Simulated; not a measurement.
# Lattice dynamics of Mg3Sb2 (P-3m1), part 2 of 2

Aim: the vibrations of Mg3Sb2 (P-3m1), their spectra, and whether the structure is stable.

DFT PBE, scalar-relativistic, plane waves, PAW; PAW set soft_1.

So far. Step 3 (Relaxing to small forces for the phonons): The largest force component left is 0.48 meV/Å and the pressure is -0.001 GPa, within the tolerances set. The cell now holds 26.61 Å³/atom. Step 4 (Linear response at the zone centre): Before it was imposed, the acoustic sum rule was missed by 2.1e-5 eV/Å². Small misses are needed for a sound result but don't prove that mesh and cutoff are converged. The relaxed cell has a = 4.596, c = 7.273 Å (conventional setting).

The database entry behind the starting cell differs from later determinations by our own check (about 0.5 % long), so it need not match the best structure at ambient conditions.

### Step 5. Phonons on a q mesh

The mesh has a single point along some directions, so zone-edge points there are not solved. Linear response on a 2×2×1 q mesh gives force constants as far as a supercell of that size would.

The input, input.yaml:

```yaml
crystal:
  lattice:
    - [4.5955676693, 0.0, 0.0]
    - [-2.2977838347, 3.9798783464, 0.0]
    - [0.0, 0.0, 7.2732834112]
  atoms:
    - { symbol: Mg, position: [0.3333333333, 0.6666666667, 0.6321870521] }
    - { symbol: Mg, position: [0.6666666667, 0.3333333333, 0.3678129479] }
    - { symbol: Mg, position: [0.0, 0.0, 0.0] }
    - { symbol: Sb, position: [0.3333333333, 0.6666666667, 0.225740751] }
    - { symbol: Sb, position: [0.6666666667, 0.3333333333, 0.774259249] }
kpoints:
  mp_grid: { grid: [10, 10, 6] }
hamiltonian:
  xc: pbe
  pseudopotentials: { kind: paw, paw: { folder: soft_1 } }
scf:
  occupations: { method: gaussian, width: 0.01 }
output:
  eigenvalues: true
phonons:
  method: dfpt
  qmesh: [2, 2, 1]
  temperatures: { t_max: 1000, t_step: 50 }
  qpath:
    path:
      - [[0.0, 0.0, 0.0], [0.5, 0.0, 0.0], [0.33333333, 0.33333333, 0.0], [0.0, 0.0, 0.0], [0.0, 0.0, 0.5], [0.5, 0.0, 0.5], [0.33333333, 0.33333333, 0.5], [0.0, 0.0, 0.5]]
      - [[0.5, 0.0, 0.5], [0.5, 0.0, 0.0]]
      - [[0.33333333, 0.33333333, 0.5], [0.33333333, 0.33333333, 0.0]]
    npoints: 10
```

Launch:

```
dft run input.yaml --threads 4 --pin off --max-ram 15360MiB --backend cpu --events-out ev --progress --plain --runs-dir out
```

Numbers of over 12 decimals in the logs are rounded to 6 here.

What it wrote:

```text
[...]
Crystal: 5 atoms, lattice volume = 133.027 Å³
Basis set: ecut = 420 eV, 2647 PW (Γ), exchange–correlation on 64×64×100 points (8 copies of the dense FFT grid, shifted against one another)
Bands: 36, of which v1, the nominal top of the filled ones, is band 30 counted from 1 (29 counted from 0)
Symmetry: 12 space group operations
k-points: 72 of 600
[...]
SCF iter   1: F=—  HF=-18742.562028 eV  |F-HF|=—  |Δ(HF+E_count)|=         —  Δρ=2.86e-2  dr2=1.27e0  ethr=3.10e-3  ⟨swp⟩=8.1  Hψ=12287  notcnv=0
[...]
SCF iter  12: F=-18742.445481 eV  HF=-18742.445481 eV  |F-HF|=3.64e-12  |Δ(HF+E_count)|=    0.00e0  Δρ=3.92e-8  dr2=2.53e-12  ethr=1.00e-12  ⟨swp⟩=12.7  Hψ=14762  notcnv=0
SCF 1 converged in 12 iterations: F = -18742.445481 eV  dr2 = 2.53e-12
[...]
NSCF: frozen V_eff on 72 k-points
WARN: eigensolver did not converge (k=4): 1 band(s) unlocked after 20 sweeps at ethr=2.17e-12 eV (storage-precision floor; scheduled 1.00e-12 eV) (lowest unlocked band 35, counted from 0; max residual 6.73e-6 eV among the unlocked bands, 6.73e-6 eV over every band; other slots of this pass that fall short are told together in one closing line; warning suppressed until the next SCF loop or pass starts)
WARN: eigensolver did not converge in 5 slots of this pass, the one above among them; of largest residual over every band (k=19): 1 band(s) unlocked (lowest unlocked band 35, counted from 0; max residual 2.25e-5 eV among the unlocked bands, 2.25e-5 eV over every band); of lowest unlocked band (k=4): band 35
[...]
DFPT response loops at q = (0, 0, 0) (fractional): preconditioner auto → Resta (q_TF=auto, 2.389 Å⁻¹)  ε∞=23.5 (no band partly filled); β = 1.00, the filter's whole step (`scf.mixing.beta` (0.50) is not read by the response loops at its default; to damp them type it under 1.00, their step now; it binds the ground state too); Broyden in place of MSR1
[...]
SCF converged after 12 iterations
Free energy (F): -18742.445481 eV
[...]
Internal energy: -18742.445481 eV  (E = F + TS)
E sigma→0 (E₀):  -18742.445481 eV
Fermi energy:    7.296020 eV
[...]
--- Band table (eV; the first three rows and the last of 72) ---
  k-point 0: bands = [... 26 lower, 6.1693, 6.8574, 6.8574, 7.2427, 8.2624, 8.4411, 10.2984, 10.2984, ... 2 higher]
  k-point 1: bands = [... 26 lower, 6.2119, 6.4651, 6.8103, 6.8103, 8.5112, 8.8344, 10.1648, 10.1648, ... 2 higher]
  k-point 2: bands = [... 26 lower, 6.3309, 6.3309, 6.6808, 6.6808, 8.7253, 9.1965, 10.0037, 10.0037, ... 2 higher]
  k-point 71: bands = [... 26 lower, 3.5084, 4.0896, 6.2158, 6.2559, 8.9335, 9.0251, 9.8600, 9.8963, ... 2 higher]
--- Phonons (Γ-DFPT): 6 representative perturbations + reference (Σ response iterations 19) ---
  ASR residual: 4.391e-5 → 0.000e0 eV/Å²; symmetrization residual: 5.490e-6 eV/Å²
  ASR residual per site (eV/Å²): 5.35e-6 5.35e-6 1.19e-5 4.39e-5 4.39e-5
[...]
--- Phonons (arbitrary-q DFPT): 2 irreducible q on the 2×2×1 mesh ---
  q = [0.0000, 0.0000, 0.0000] (star 1, of the zone-centre solve; hermiticity 2.58e-6, symmetrization 1.67e-10): -0.00 -0.00 0.00 72.72 72.72 113.67 118.17 118.17 137.34 209.96 213.54 213.54 232.14 232.14 240.07
  q = [0.0000, -0.5000, 0.0000] (star 3, 9 solved perturbations on 172 of 600 k-point pairs; hermiticity 1.58e-6, symmetrization 6.80e-7): 23.86 58.46 70.64 73.84 95.85 102.84 114.86 131.39 147.29 186.75 194.15 205.44 235.35 252.47 259.56
  sum rule: each row above includes the acoustic sum rule's correction from the zone centre's row sums; it moved no ω² by more than (0.36 cm⁻¹)²
  mesh force constants: q→R imaginary residual 1.20e-17; ASR residual 4.391e-5 → 0.000e0 eV/Å²; symmetrization residual 6.217e-15 eV/Å²
  interpolated dispersion: 93 rows × 15 modes
  density of states and harmonic sums: on the 16×16×9 q-mesh, interpolated from the force constants of a 2×2×1 supercell (no non-analytic term)
  largest difference from the sums on the solved wave vectors: F 1.47e-1 eV, S 2.12e-4 and C_V 6.45e-5 eV/K
  zero-point energy: 0.133311 eV/cell   skipped modes (ω ≤ 0): 3   left out of the sums: 8.68e-5 of the cell's modes: C_V's classical limit lies that fraction below 3 k_B per atom; for a crystal, a wire or a layer, F and S can be off by more, and a phonons.interpolated_qmesh denser along its periods is the remedy for the sampling
```

Run time: 4.6 min. Hardware: 4 threads of Arm Neoverse V1, shared host; peak memory 2.1 GiB.

Numbers from this step:

- sum-rule residual before enforcement: 4.39e-5 eV/Å²
- lowest mode on the q mesh (acoustic modes at Γ apart): 23.86 cm⁻¹
- highest frequency at a solved wavevector (no LO-TO term at Γ): 259.6 cm⁻¹

Frequencies (cm⁻¹) solved at each irreducible wavevector; negative means imaginary. Frequencies by wavevector, by row:

| q in reciprocal lattice units | star | mode 1 | mode 2 | mode 3 | mode 4 | mode 13 | mode 14 | mode 15 |
| --- | --- | --- | --- | --- | --- | --- | --- | --- |
| 0 0 0 | 1 | 0 | 0 | 0 | 72.7 | 232.1 | 232.1 | 240.1 |
| 0 -0.5 0 | 3 | 23.9 | 58.5 | 70.6 | 73.8 | 235.3 | 252.5 | 259.6 |

Symmetry leaves 2 wavevectors to solve. The lowest mode among them, the acoustic zeros apart, lies at q = (0, -0.5, 0) and is real, 23.9 cm⁻¹.

### Step 6. Summary of results

```
space group after relaxation (within 0.01 Å)            : P-3m1
volume per atom                                         : 26.6 Å³
gap on the k-mesh                                       : 0.108 eV
highest optical mode at the zone centre (no LO-TO term) : 240 cm⁻¹
lowest optical zone-centre mode                         : 72.7 cm⁻¹
lowest mode on the q mesh (acoustic modes at Γ apart)   : 23.9 cm⁻¹
imaginary modes on the 2×2×1 q mesh                     : none
```

What this shows: The structure is a minimum as far as tested: no mode is imaginary at the 2 irreducible wavevectors of the 2×2×1 mesh, and the softest away from the acoustic zeros lies at 24 cm⁻¹. Without the field, the optical modes at Γ span 73 to 240 cm⁻¹. The highest mode in this list at Γ, 240.1 cm⁻¹, is mostly motion of Mg (97 % of the kinetic energy). The q mesh is too sparse to interpolate, so only the solved wavevectors are given. Where the field response was not run the interpolation lacks the dipole term, so the LO-TO splitting is missing from branches, density of states and sums. Spin-orbit coupling is left out, which can matter for the heavy elements here. A phonon run warned that its eigensolver left some bands unconverged in a pass. These are harmonic frequencies at zero temperature: anharmonic shifts, linewidths and thermal expansion are left out.

[Logs are printed without paths, hosts, clocks, repeated set-up lines and the standing remarks that a program may print on its own settings, such as how far it seeks lower states.]

[Hosts, paths, dates, database ids (printed as entryN), source tags and the programs' standing remarks are cut or masked in the printed files.]
